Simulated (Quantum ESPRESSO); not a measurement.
# Monolayer T-MoS2: surface electronic structure, part 4 of 5

Wanted: the bands by layer, the work function or ionisation potential, and valence spectra of monolayer T-MoS2.

Quantum ESPRESSO 7.5; DFT, PBE, plane waves, ultrasoft GBRV pseudopotentials, scalar-relativistic.

So far, work function, upper face (eV): step 5 (planar potential and vacuum level) 5.09.

## Step 6: Bands by layer

The bands are solved at chosen points on the fixed potential, and their plane-wave coefficients give each state's share by layer.

Input file bands.in:

```
&control
  calculation = 'bands'
  prefix = 'pes'
  outdir = './tmp'
  pseudo_dir = './pp'
  verbosity = 'high'
/
&system
  ibrav = 0
  nat = 3
  ntyp = 2
  ecutwfc = 40.0
  ecutrho = 200.0
  occupations = 'smearing'
  nbnd = 21
  smearing = 'fd'
  degauss = 0.00147
/
&electrons
  conv_thr = 3e-09
  mixing_beta = 0.3
  electron_maxstep = 120
  mixing_mode = 'local-TF'
  diago_full_acc = .true.
/
ATOMIC_SPECIES
S 32.0600 s_pbe_v1.4.uspp.F.UPF
Mo 95.9500 mo_pbe_v1.uspp.F.UPF
CELL_PARAMETERS angstrom
 3.171000230 0.000000000 0.000000000
 -1.585500110 2.746165470 0.000000000
 0.000000000 0.000000000 18.057498620
ATOMIC_POSITIONS crystal
S 0.333333330 0.666666670 0.587910430
Mo 0.666666670 0.333333330 0.500000000
S 0.000000000 0.000000000 0.412089570
K_POINTS crystal
48
 0.33333333 0.33333333 0.00000000 1
 0.31666667 0.31666667 0.00000000 1
 0.30000000 0.30000000 0.00000000 1
 0.28333333 0.28333333 0.00000000 1
 0.26666667 0.26666667 0.00000000 1
 0.25000000 0.25000000 0.00000000 1
 ! [... 40 more points ...]
 0.36666667 0.26666667 0.00000000 1
 0.35000000 0.30000000 0.00000000 1
```

The run is started by

```sh
> OMP_NUM_THREADS=1 mpirun -n 8 pw.x -nk 8 -in bands.in > bands.out
```

The program printed:

```text
[banner, memory and clock lines left out]
Program PWSCF v.7.5 starts

          URL

     Atomic positions and unit cell read from directory:
     ./tmp/pes.save/

     Message from routine setup:
     using ibrav=0 with symmetry is DISCOURAGED, use correct ibrav instead

     G-vector sticks info

     bravais-lattice index     =            0
     lattice parameter (alat)  =       5.9923  a.u.
     unit-cell volume          =    1061.1509 (a.u.)^3
     number of atoms/cell      =            3
     number of atomic types    =            2
     number of electrons       =        26.00
     number of Kohn-Sham states=           21
     kinetic-energy cutoff     =      40.0000  Ry
     charge density cutoff     =     200.0000  Ry
     Exchange-correlation= SLA  PW   PBE  PBE
                           (   1   4   3   4   0   0   0)

     celldm(1)=   5.992322  celldm(2)=   0.000000  celldm(3)=   0.000000
     celldm(4)=   0.000000  celldm(5)=   0.000000  celldm(6)=   0.000000

     crystal axes: (cart. coord. in units of alat)
               a(1) = (   1.000000   0.000000   0.000000 )
               a(2) = (  -0.500000   0.866025   0.000000 )
               a(3) = (   0.000000   0.000000   5.694575 )

     reciprocal axes: (cart. coord. in units 2 pi/alat)
               b(1) = (  1.000000  0.577351 -0.000000 )
               b(2) = (  0.000000  1.154701  0.000000 )
               b(3) = (  0.000000 -0.000000  0.175606 )

     PseudoPot. # 1 for S  read from file:
     ./pp/s_pbe_v1.4.uspp.F.UPF
     Pseudo is Ultrasoft + core correction, Zval =  6.0
     Generated by new atomic code, or converted to UPF format
     Using radial grid of  907 points,  6 beta functions with:
                l(1) =   0
                l(2) =   0
                l(3) =   1
                l(4) =   1
                l(5) =   2
                l(6) =   2
     Q(r) pseudized with  8 coefficients,  rinner =    1.300   1.300   1.300
                                                       1.300   1.300

     PseudoPot. # 2 for Mo read from file:
     ./pp/mo_pbe_v1.uspp.F.UPF
     Pseudo is Ultrasoft + core correction, Zval = 14.0
     Generated by new atomic code, or converted to UPF format
     Using radial grid of  889 points,  6 beta functions with:
                l(1) =   0
                l(2) =   0
                l(3) =   1
                l(4) =   1
                l(5) =   2
                l(6) =   2
     Q(r) pseudized with  6 coefficients,  rinner =    1.000   1.000   1.000
                                                       1.000   1.000

     atomic species   valence    mass     pseudopotential
     S                 6.00    32.06000     S ( 1.00)
     Mo               14.00    95.95000     Mo( 1.00)

     12 Sym. Ops., with inversion, found ( 6 have fractional translation)

                                    s                        frac. trans.

      isym =  1     identity

 cryst.   s( 1) = (     1          0          0      )
                  (     0          1          0      )
                  (     0          0          1      )

 cart.    s( 1) = (  1.0000000  0.0000000  0.0000000 )
                  (  0.0000000  1.0000000  0.0000000 )
                  (  0.0000000  0.0000000  1.0000000 )

      isym =  2     180 deg rotation - cart. axis [1,0,0]

 cryst.   s( 2) = (     1          0          0      )    f =( -0.3333333 )
                  (    -1         -1          0      )       (  0.3333333 )
                  (     0          0         -1      )       ( -0.0000000 )

 cart.    s( 2) = (  1.0000000 -0.0000000  0.0000000 )    f =( -0.5000000 )
                  (  0.0000000 -1.0000000  0.0000000 )       (  0.2886750 )
                  (  0.0000000  0.0000000 -1.0000000 )       ( -0.0000000 )

      isym =  3     120 deg rotation - cryst. axis [0,0,1]

 cryst.   s( 3) = (     0          1          0      )
                  (    -1         -1          0      )
                  (     0          0          1      )

 cart.    s( 3) = ( -0.5000000 -0.8660258  0.0000000 )
                  (  0.8660250 -0.5000000  0.0000000 )
                  (  0.0000000  0.0000000  1.0000000 )

      isym =  4     120 deg rotation - cryst. axis [0,0,-1]

 cryst.   s( 4) = (    -1         -1          0      )
                  (     1          0          0      )
                  (     0          0          1      )

 cart.    s( 4) = ( -0.5000000  0.8660258  0.0000000 )
                  ( -0.8660250 -0.5000000  0.0000000 )
                  (  0.0000000  0.0000000  1.0000000 )

      isym =  5     180 deg rotation - cryst. axis [0,1,0]

 cryst.   s( 5) = (    -1         -1          0      )    f =( -0.3333333 )
                  (     0          1          0      )       (  0.3333333 )
                  (     0          0         -1      )       ( -0.0000000 )

 cart.    s( 5) = ( -0.5000000 -0.8660258  0.0000000 )    f =( -0.5000000 )
                  ( -0.8660250  0.5000000  0.0000000 )       (  0.2886750 )
                  (  0.0000000  0.0000000 -1.0000000 )       ( -0.0000000 )

      isym =  6     180 deg rotation - cryst. axis [1,1,0]

 cryst.   s( 6) = (     0          1          0      )    f =( -0.3333333 )
                  (     1          0          0      )       (  0.3333333 )
                  (     0          0         -1      )       ( -0.0000000 )

 cart.    s( 6) = ( -0.5000000  0.8660258  0.0000000 )    f =( -0.5000000 )
                  (  0.8660250  0.5000000  0.0000000 )       (  0.2886750 )
                  (  0.0000000  0.0000000 -1.0000000 )       ( -0.0000000 )

      isym =  7     inversion

 cryst.   s( 7) = (    -1          0          0      )    f =( -0.3333333 )
                  (     0         -1          0      )       (  0.3333333 )
                  (     0          0         -1      )       ( -0.0000000 )

 cart.    s( 7) = ( -1.0000000 -0.0000000  0.0000000 )    f =( -0.5000000 )
                  (  0.0000000 -1.0000000  0.0000000 )       (  0.2886750 )
                  (  0.0000000  0.0000000 -1.0000000 )       ( -0.0000000 )

      isym =  8     inv. 180 deg rotation - cart. axis [1,0,0]

 cryst.   s( 8) = (    -1          0          0      )
                  (     1          1          0      )
                  (     0          0          1      )

 cart.    s( 8) = ( -1.0000000  0.0000000  0.0000000 )
                  (  0.0000000  1.0000000  0.0000000 )
                  (  0.0000000  0.0000000  1.0000000 )

      isym =  9     inv. 120 deg rotation - cryst. axis [0,0,1]

 cryst.   s( 9) = (     0         -1          0      )    f =( -0.3333333 )
                  (     1          1          0      )       (  0.3333333 )
[...]
k(    6) = (   0.2500000   0.4330129   0.0000000), wk =   0.0416667
        k(    7) = (   0.2333333   0.4041454   0.0000000), wk =   0.0416667
        k(    8) = (   0.2166667   0.3752779   0.0000000), wk =   0.0416667
        k(    9) = (   0.2000000   0.3464103   0.0000000), wk =   0.0416667
        k(   10) = (   0.1833333   0.3175428   0.0000000), wk =   0.0416667
        k(   11) = (   0.1666667   0.2886753   0.0000000), wk =   0.0416667
        k(   12) = (   0.1500000   0.2598077   0.0000000), wk =   0.0416667
        k(   13) = (   0.1333333   0.2309402   0.0000000), wk =   0.0416667
        k(   14) = (   0.1166667   0.2020727   0.0000000), wk =   0.0416667
        k(   15) = (   0.1000000   0.1732052   0.0000000), wk =   0.0416667
        k(   16) = (   0.0833333   0.1443376   0.0000000), wk =   0.0416667
[...]
cryst. coord.
[...]
k(   41) = (   0.4666667   0.0666667   0.0000000), wk =   0.0416667
        k(   42) = (   0.4500000   0.1000000   0.0000000), wk =   0.0416667
        k(   43) = (   0.4333333   0.1333333   0.0000000), wk =   0.0416667
        k(   44) = (   0.4166667   0.1666667   0.0000000), wk =   0.0416667
        k(   45) = (   0.4000000   0.2000000   0.0000000), wk =   0.0416667
        k(   46) = (   0.3833333   0.2333333   0.0000000), wk =   0.0416667
        k(   47) = (   0.3666667   0.2666667   0.0000000), wk =   0.0416667
        k(   48) = (   0.3500000   0.3000000   0.0000000), wk =   0.0416667

     Dense  grid:    50859 G-vectors     FFT dimensions: (  27,  27, 160)

     Smooth grid:    36101 G-vectors     FFT dimensions: (  27,  27, 144)

     Dynamical RAM for                 wfc:       1.45 MB

     Dynamical RAM for     wfc (w. buffer):       1.45 MB

     Dynamical RAM for           str. fact:       1.55 MB

     Dynamical RAM for           local pot:       0.00 MB

     Dynamical RAM for          nlocal pot:       3.74 MB

     Dynamical RAM for                qrad:       2.27 MB

     Dynamical RAM for          rho,v,vnew:       5.00 MB

     Dynamical RAM for           G-vectors:       3.19 MB

     Dynamical RAM for          h,s,v(r/c):       0.08 MB

     Dynamical RAM for          <psi|beta>:       0.02 MB

     Dynamical RAM for                 psi:       2.91 MB

     Dynamical RAM for                hpsi:       2.91 MB

     Dynamical RAM for                spsi:       2.91 MB

     Dynamical RAM for      wfcinit/wfcrot:       2.92 MB

     Dynamical RAM for           addusdens:      18.92 MB

     The potential is recalculated from file :
     ./tmp/pes.save/charge-density

     negative rho (up, down):  2.463E-03 0.000E+00
     Starting wfcs are   21 randomized atomic wfcs

     Band Structure Calculation
     Davidson diagonalization with overlap

     Computing kpt #:     1  of     6 on this pool

     Computing kpt #:     2  of     6 on this pool

     Computing kpt #:     3  of     6 on this pool

     Computing kpt #:     4  of     6 on this pool

     Computing kpt #:     5  of     6 on this pool

     Computing kpt #:     6  of     6 on this pool

     ethr =  1.15E-11,  avg # of iterations = 60.8

     End of band structure calculation

          k = 0.3333 0.5774 0.0000 (  4590 PWs)   bands (ev):

   -61.3175 -35.5881 -35.5880 -35.3164 -12.2870 -12.2870  -5.1774  -5.1774
    -4.9688  -3.4390  -3.4390  -3.3005   0.9349   0.9349   1.3269   3.6919
     3.6919   7.0928   8.7086   8.7086   9.1296

          k = 0.3167 0.5485 0.0000 (  4576 PWs)   bands (ev):

   -61.3177 -35.6060 -35.5681 -35.3168 -12.3355 -12.2537  -5.3156  -5.1669
    -4.7996  -3.5826  -3.3748  -3.2182   0.8263   0.9363   1.4442   3.4470
     3.9330   7.1106   8.5628   8.5758   9.3833

          k = 0.3000 0.5196 0.0000 (  4574 PWs)   bands (ev):

   -61.3182 -35.6199 -35.5476 -35.3178 -12.3892 -12.2492  -5.4628  -5.1430
    -4.5507  -3.7320  -3.3469  -3.0876   0.7348   0.8264   1.6687   3.2045
     4.1599   7.1627   8.3115   8.3903   9.7541

          k = 0.2833 0.4907 0.0000 (  4578 PWs)   bands (ev):

   -61.3192 -35.6290 -35.5270 -35.3197 -12.4472 -12.2786  -5.5457  -5.1138
    -4.2915  -3.8439  -3.3630  -2.9385   0.6603   0.7012   1.8839   2.9821
     4.3488   7.2426   8.0780   8.2168   9.3750

          k = 0.2667 0.4619 0.0000 (  4570 PWs)   bands (ev):

   -61.3206 -35.6330 -35.5065 -35.3224 -12.5089 -12.3440  -5.5558  -5.0893
    -4.0315  -3.9017  -3.4258  -2.7739   0.5732   0.6013   2.0495   2.7982
     4.4759   7.3362   7.8986   8.0616   8.9273

          k = 0.2500 0.4330 0.0000 (  4558 PWs)   bands (ev):

   -61.3224 -35.6313 -35.4864 -35.3260 -12.5732 -12.4444  -5.4923  -5.0765
    -3.8955  -3.7780  -3.5323  -2.5957   0.4381   0.5553   2.1424   2.6685
     4.5229   7.4181   7.7659   7.9069   8.5690

          k = 0.2333 0.4041 0.0000 (  4550 PWs)   bands (ev):

   -61.3247 -35.6240 -35.4669 -35.3304 -12.6392 -12.5759  -5.3590  -5.0743
    -3.8249  -3.6883  -3.5260  -2.4061   0.2912   0.5203   2.1570   2.5976
     4.4846   7.4266   7.6390   7.7321   8.3214

          k = 0.2167 0.3753 0.0000 (  4550 PWs)   bands (ev):

   -61.3273 -35.6113 -35.4481 -35.3356 -12.7323 -12.7061  -5.1630  -5.0735
    -3.8631  -3.6989  -3.3049  -2.2092   0.1339   0.4956   2.1046   2.5773
     4.3705   7.2051   7.4609   7.7184   8.0812

          k = 0.2000 0.3464 0.0000 (  4526 PWs)   bands (ev):

[...]
4.1992   6.8727   7.2130   7.7905   7.8350

          k = 0.1833 0.3175 0.0000 (  4526 PWs)   bands (ev):

[...]
3.9906   6.5351   6.9223   7.5008   7.9881

          k = 0.1667 0.2887 0.0000 (  4516 PWs)   bands (ev):

[...]
3.7633   6.2149   6.6197   7.2133   8.1783

          k = 0.1500 0.2598 0.0000 (  4524 PWs)   bands (ev):

[...]
3.5348   5.9190   6.3247   6.9430   8.2884

          k = 0.1333 0.2309 0.0000 (  4518 PWs)   bands (ev):

[...]
3.3249   5.6506   6.0479   6.6942   8.0294

          k = 0.1167 0.2021 0.0000 (  4516 PWs)   bands (ev):

[...]
3.1640   5.4111   5.7956   6.4686   7.7762

          k = 0.1000 0.1732 0.0000 (  4510 PWs)   bands (ev):

[...]
3.2958   5.2011   5.5714   6.2668   7.5368

          k = 0.0833 0.1443 0.0000 (  4514 PWs)   bands (ev):

[...]
3.4141   5.0212   5.3778   6.0890   7.3135

[...]
k = 0.4667 0.3464 0.0000 (  4552 PWs)   bands (ev):

[...]
4.7108   5.6904   6.7808   7.8003   8.9021

          k = 0.4500 0.3753 0.0000 (  4566 PWs)   bands (ev):

[...]
4.6750   5.9654   6.9411   8.1678   8.9962

          k = 0.4333 0.4041 0.0000 (  4562 PWs)   bands (ev):

[...]
4.6210   6.2995   7.0995   8.6218   9.0061

          k = 0.4167 0.4330 0.0000 (  4574 PWs)   bands (ev):

[...]
4.5444   6.6766   7.2074   8.9528   9.1114

          k = 0.4000 0.4619 0.0000 (  4578 PWs)   bands (ev):

   -61.3194 -35.6575 -35.4956 -35.3201 -12.5723 -12.1530  -5.9403  -5.0390
    -4.1091  -3.6615  -3.5061  -2.6377   0.0115   1.4087   1.8567   3.0549
     4.4401   7.0844   7.2392   8.9132   9.4074

          k = 0.3833 0.4907 0.0000 (  4576 PWs)   bands (ev):

   -61.3187 -35.6423 -35.5196 -35.3187 -12.4920 -12.1774  -5.7538  -5.0973
    -4.2173  -3.6574  -3.6169  -2.8002   0.2464   1.3093   1.7103   3.1144
     4.3027   7.2092   7.5127   8.8922   9.5473

          k = 0.3667 0.5196 0.0000 (  4586 PWs)   bands (ev):

   -61.3181 -35.6254 -35.5438 -35.3175 -12.4133 -12.2077  -5.5488  -5.1423
    -4.4909  -3.6176  -3.5517  -2.9849   0.4932   1.1867   1.5557   3.2579
     4.1298   7.1549   7.9512   8.8667   9.5236

          k = 0.3500 0.5485 0.0000 (  4578 PWs)   bands (ev):

   -61.3177 -35.6073 -35.5670 -35.3167 -12.3426 -12.2443  -5.3332  -5.1696
    -4.7821  -3.5268  -3.4725  -3.1752   0.7407   1.0575   1.4093   3.4591
     3.9236   7.1098   8.3830   8.8104   9.3147

     XML data file, pseudopotentials, collected wavefunctions

                                        0.00s GPU  (     375 calls)
```

Elapsed: 11 s, on 8 MPI ranks of Arm Neoverse V2, shared host.

A(k,E), total over k along the path and E. Zero: Fermi level.

Ten even steps from '_' (0.0 eV⁻¹) to '@' (5.1 eV⁻¹), each cell a mean:
```
**..________::..__::==******==--------##==--------..____..**
__--::________==++==--______----..::--____________..----::__
____..------::__________________::..________________________
____::------______________________________::--::------..____
::::______..--..____________________..==++==----------==--::
++::__________..==::__________::==**++--..____________..--++
..==**++==--------==##++::++**==::______________________--::
______..--::__________..++::__________________________--____
____________::--==----##@@##----..________________::::______
__________________..++--__::++::::--::__....::----__________
____________::------::______..--======****++--::____________
________..--..__::**--______::==::::--..____....--__________
______--::__..==++__..------......____::------::--++--..____
..----____--++::__..__________..++==::____________..--::--::
@@++==++**--__::::::--**++**--....::..--------------==**##@@
__..****--::::..__..--______--::____::::----::____..----..__
__--..____--==::--::__________..----++--____..====--..__::__
%%==----++++==++::______________..----::----::::::------==##
..------..______..--::______..::::____::--____________..--::
____________________..--::--..____________--______..--::____
____________________________________________::----::________
____________________________________________________________
```
Columns: k along the path (Å⁻¹) from 0 to 3.13; rows upwards: E (eV) from -7.7 to 3.36.

A(k,E), top over k along the path and E. Zero: Fermi level.

Values in eV⁻¹, 12 rows by 16 columns, each cell a mean:
```
0.32 0.06 0.02 0.22 0.51 0.63 0.64 0.65 0.47 0.45 0.50 0.30 0.27 0.29 0.24 0.31
0.02 0.21 0.34 0.22 0.07 0.04 0.02 0.02 0.21 0.15 0.02 0.05 0.12 0.12 0.05 0.01
0.09 0.05 0.06 0.16 0.11 0.02 0.01 0.02 0.09 0.27 0.32 0.16 0.02 0.05 0.20 0.14
0.33 0.36 0.35 0.29 0.41 0.59 0.66 0.63 0.43 0.21 0.03 0.01 0.01 0.01 0.08 0.29
0.01 0.02 0.10 0.15 0.19 0.25 0.45 0.32 0.19 0.05 0.01 0.02 0.02 0.18 0.19 0.01
0.01 0.01 0.02 0.21 0.31 0.39 0.06 0.27 0.37 0.46 0.47 0.52 0.44 0.13 0.01 0.01
0.02 0.13 0.36 0.21 0.47 0.39 0.29 0.30 0.36 0.30 0.35 0.33 0.38 0.50 0.15 0.02
0.77 0.50 0.39 0.49 0.21 0.17 0.26 0.21 0.25 0.35 0.23 0.22 0.17 0.19 0.46 0.81
0.23 0.71 0.48 0.30 0.11 0.19 0.05 0.14 0.17 0.24 0.29 0.32 0.35 0.45 0.65 0.26
0.75 0.29 0.51 0.47 0.33 0.02 0.01 0.01 0.15 0.39 0.44 0.32 0.40 0.36 0.31 0.71
0.10 0.26 0.04 0.01 0.05 0.21 0.20 0.21 0.12 0.02 0.10 0.25 0.06 0.17 0.29 0.13
0.01 0.01 0.00 0.00 0.00 0.00 0.01 0.01 0.00 0.00 0.00 0.04 0.25 0.14 0.01 0.01
```
Columns: k along the path (Å⁻¹) from 0 to 3.13; rows upwards: E (eV) from -7.7 to 3.36.

[end of part 4 of 5]

[Logs are printed without paths, hosts, clocks, repeated set-up lines and the standing remarks that a program may print on its own settings, such as how far it seeks lower states.]

[Hosts, paths, dates, database ids (printed as entryN), source tags and the programs' standing remarks are cut or masked in the printed files.]

[Maps of the electrostatic potential energy from the unnamed code leave out the sawtooth potential of an applied field or a dipole correction, so their vacuum need not be flat; work functions include it.]
